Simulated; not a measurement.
# Cr2CdS4: parallel and opposed starts, part 2 of 2

Does Cr2CdS4 prefer parallel or opposed moments?

Plane-wave spin-polarised DFT; first run at PBE with U = 3.5 eV on Cr d; each input names its own settings.

So far, largest site moment (μB): step 2 (run 1 (ferro ++++)) 2.94; step 3 (run 2 (antiferro ++−−)) 2.87.

## Step 4: Start 3: ferri +++−

Level of this step: PBE with U = 3.5 eV on Cr d; plane-wave spin-polarised DFT, collinear, default PAW files, self-consistent single point.

The density is converged from the given moments; the state reached depends on that start.

The shells start from the occupation matrices of the lowest run so far, in the hope that the orders share one orbital state.

input.yaml

```yaml
crystal:
  lattice:
    - [0.0, 5.1087, 5.1087]
    - [5.1087, 0.0, 5.1087]
    - [5.1087, 5.1087, 0.0]
  atoms:
    - { symbol: Cr, position: [0.625, 0.625, 0.625], spin: 3.0 }
    - { symbol: Cr, position: [0.125, 0.625, 0.625], spin: 3.0 }
    - { symbol: Cr, position: [0.625, 0.625, 0.125], spin: 3.0 }
    - { symbol: Cr, position: [0.625, 0.125, 0.625], spin: -3.0 }
    - { symbol: Cd, position: [0.0, 0.0, 0.0] }
    - { symbol: Cd, position: [0.25, 0.25, 0.25] }
    - { symbol: S, position: [0.3893, 0.3893, 0.3893] }
    - { symbol: S, position: [0.4179, 0.8607, 0.8607] }
    - { symbol: S, position: [0.3893, 0.3893, 0.8321] }
    - { symbol: S, position: [0.8607, 0.4179, 0.8607] }
    - { symbol: S, position: [0.8321, 0.3893, 0.3893] }
    - { symbol: S, position: [0.8607, 0.8607, 0.8607] }
    - { symbol: S, position: [0.3893, 0.8321, 0.3893] }
    - { symbol: S, position: [0.8607, 0.8607, 0.4179] }
magnetization:
  spin_polarized: true
kpoints:
  mp_grid: { grid: [6, 6, 6] }
hamiltonian:
  xc: pbe
  hubbard:
    occupation_matrices:
      a0_more:
        matrix:
          - [0.5145, 0.0008, 0.0008, 0.0, 0.0016]
          - [0.0008, 0.9864, -0.0013, 0.0014, 0.0013]
          - [0.0008, -0.0013, 0.9864, -0.0014, 0.0013]
          - [0.0, 0.0014, -0.0014, 0.5145, 0.0]
          - [0.0016, 0.0013, 0.0013, 0.0, 0.9864]
      a0_less:
        matrix:
          - [0.2554, -0.0029, -0.0029, 0.0, -0.0057]
          - [-0.0029, 0.054, 0.0011, -0.0049, -0.0011]
          - [-0.0029, 0.0011, 0.054, 0.0049, -0.0011]
          - [0.0, -0.0049, 0.0049, 0.2554, 0.0]
          - [-0.0057, -0.0011, -0.0011, 0.0, 0.054]
      a1_more:
        matrix:
          - [0.5145, -0.0008, 0.0008, 0.0, -0.0016]
          - [-0.0008, 0.9864, 0.0013, -0.0014, 0.0013]
          - [0.0008, 0.0013, 0.9864, -0.0014, -0.0013]
          - [0.0, -0.0014, -0.0014, 0.5145, 0.0]
          - [-0.0016, 0.0013, -0.0013, 0.0, 0.9864]
      a1_less:
        matrix:
          - [0.2554, 0.0029, -0.0029, 0.0, 0.0057]
          - [0.0029, 0.054, -0.0011, 0.0049, -0.0011]
          - [-0.0029, -0.0011, 0.054, 0.0049, 0.0011]
          - [0.0, 0.0049, 0.0049, 0.2554, 0.0]
          - [0.0057, -0.0011, 0.0011, 0.0, 0.054]
      a2_more:
        matrix:
          - [0.5145, -0.0008, -0.0008, 0.0, 0.0016]
          - [-0.0008, 0.9864, -0.0013, -0.0014, -0.0013]
          - [-0.0008, -0.0013, 0.9864, 0.0014, -0.0013]
          - [0.0, -0.0014, 0.0014, 0.5145, 0.0]
          - [0.0016, -0.0013, -0.0013, 0.0, 0.9864]
      a2_less:
        matrix:
          - [0.2554, 0.0029, 0.0029, 0.0, -0.0057]
          - [0.0029, 0.054, 0.0011, 0.0049, 0.0011]
          - [0.0029, 0.0011, 0.054, -0.0049, 0.0011]
          - [0.0, 0.0049, -0.0049, 0.2554, 0.0]
          - [-0.0057, 0.0011, 0.0011, 0.0, 0.054]
      a3_more:
        matrix:
          - [0.5145, 0.0008, -0.0008, 0.0, -0.0016]
          - [0.0008, 0.9864, 0.0013, 0.0014, -0.0013]
          - [-0.0008, 0.0013, 0.9864, 0.0014, 0.0013]
          - [0.0, 0.0014, 0.0014, 0.5145, 0.0]
          - [-0.0016, -0.0013, 0.0013, 0.0, 0.9864]
      a3_less:
        matrix:
          - [0.2554, -0.0029, 0.0029, 0.0, 0.0057]
          - [-0.0029, 0.054, -0.0011, -0.0049, 0.0011]
          - [0.0029, -0.0011, 0.054, -0.0049, -0.0011]
          - [0.0, -0.0049, -0.0049, 0.2554, 0.0]
          - [0.0057, 0.0011, -0.0011, 0.0, 0.054]
    sites:
      - { site: 0, l: d, u_eff: 3.5, starting_ns: [{ spin: up, occupation_matrix: a0_more }, { spin: down, occupation_matrix: a0_less }] }
      - { site: 1, l: d, u_eff: 3.5, starting_ns: [{ spin: up, occupation_matrix: a1_more }, { spin: down, occupation_matrix: a1_less }] }
      - { site: 2, l: d, u_eff: 3.5, starting_ns: [{ spin: up, occupation_matrix: a2_more }, { spin: down, occupation_matrix: a2_less }] }
      - { site: 3, l: d, u_eff: 3.5, starting_ns: [{ spin: up, occupation_matrix: a3_less }, { spin: down, occupation_matrix: a3_more }] }
scf:
  occupations: { method: fermi_dirac, width: 0.1 }
  lower_state_search: "off"
checkpoint:
  write: ground.run
  compress: false
  write_wavefunctions: false
  write_every: 100000
```

Command:

```console
> dft run input.yaml --threads 8 --pin off --max-ram 15360MiB --backend cpu --events-out ev --progress --plain --runs-dir out
```

Numbers of over 12 decimals in the logs are rounded to 6 here.

What it wrote:

```text
[...]
Crystal: 14 atoms, lattice volume = 266.662 Å³
Basis set: ecut = 420 eV, 5161 PW (Γ)
Bands: 94, of which v1, the nominal top of the filled ones, is band 72 counted from 1 (71 counted from 0)
Symmetry: 4 space group operations
k-points: 68 of 216
[...]
Starting moments: Σ|m| = 12 μB on 4 of 14 sites
[...]
Free energy (F): -37238.145107 eV
[...]
Internal energy: -37238.143934 eV  (E = F + TS)
E sigma→0 (E₀):  -37238.144520 eV
Entropy (-TS):   -0.001173 eV (-0.084 meV/atom)
Fermi energy:    9.092907 eV
[...]
--- Specified on-site occupations, and those of the state reported ---
  electrons in the specified blocks: 18.6440 specified, 18.6286 found
[...]
Occupation matrices written to <dir>
[key lines of the parts left out:]
SCF converged after 15 iterations
Magnetization: 6.0000 μB (75.0000 up, 69.0000 down)
```

Run time: 43 s. Hardware: 8 threads of Arm Neoverse V2, shared host; peak memory 3.5 GiB.

Site moment by atom:

```csv
atom,site moment (μB)
Cr1,2.91
Cr2,2.91
Cr3,2.91
Cr4,-2.84
Cd5,0.00
Cd6,0.00
S7,-0.05
S8,-0.05
S9,-0.05
S10,-0.14
S11,-0.05
S12,-0.05
S13,-0.14
S14,-0.05
```

The run ends ferrimagnetic, with moments up to 2.91 μB, 12.6 meV an atom above the first run in free energy.

## Step 5: The states side by side

Lowest of the starts tried; no proof of the ground state. Ranking, by row:

```csv
typed order,final state,order kept,energy over the lowest (meV an atom),energy (meV a magnetic atom),largest moment (μB),net moment (μB a cell),atoms
ferro ++++,ferromagnetic,yes,0,0,2.942,12,14
ferri +++-,ferrimagnetic,yes,12.58,44.03,2.909,6,14
antiferro ++--,antiferromagnetic,yes,16.75,58.63,2.874,0,14
```

## Step 6: Check by the couplings

Couplings from a run on the lowest state (constrained moments), the nearest shells, then any above a tenth of the largest J:

```csv
pair,distance (Å),mean J (meV),range within the shell (meV)
Cr–Cr,3.61,7.60,0
Cr–Cr,6.26,0.00858,0
Cr–Cr,7.22,-0.432,0.18
Cr–Cr,8.08,0.0642,0
Cr–Cr,9.56,0.00139,0
Cr–Cr,10.22,0.00416,0
```

With E = −Σ J e·e over ordered pairs, summed pair by pair out to 10.84 Å, the orders cost (meV a magnetic atom):

```csv
typed order,self-consistent,from the couplings
ferro ++++,0.0,0.0
ferri +++-,44.0,46.5
antiferro ++--,58.6,62.0
```

## Step 7: What came out

| Quantity | Value |
| --- | --- |
| lowest state found | ferromagnetic (typed ferro ++++) |
| largest site moment in that state | 2.94 μB |
| net moment a cell in that state | 12 μB |
| next state | ferrimagnetic, 44.0 meV a magnetic atom higher |

Of the runs that finished, the ferromagnetic state from the start «ferro ++++» lies lowest, with moments up to 2.94 μB, 44 meV a magnetic atom below the next, a ferrimagnetic state. The moments on Cr change by no more than 4 % between the orders, so they keep their size. The couplings rank the orders as the self-consistent runs do; the largest miss is 3.34 meV, on an order at 58.6 meV.

Caveats: Only 3 distinct collinear end states were compared; further patterns, canted and longer-period orders are not in the ranking. The cell is a database entry; whether it is the phase that this substance takes at low temperature was not checked, so the results belong to this structure alone.

[Logs and program files are shortened in this print: banners, set-up blocks, solver, clock and traceback lines can be left out without a mark of their own.]

[Logs are printed without paths, hosts, clocks, repeated set-up lines and the standing remarks that a program may print on its own settings, such as how far it seeks lower states.]

[Hosts, paths, dates, database ids (printed as entryN), source tags and the programs' standing remarks are cut or masked in the printed files.]

[Where a cell is said to come from a database of computed structures, the database is the Materials Project.]
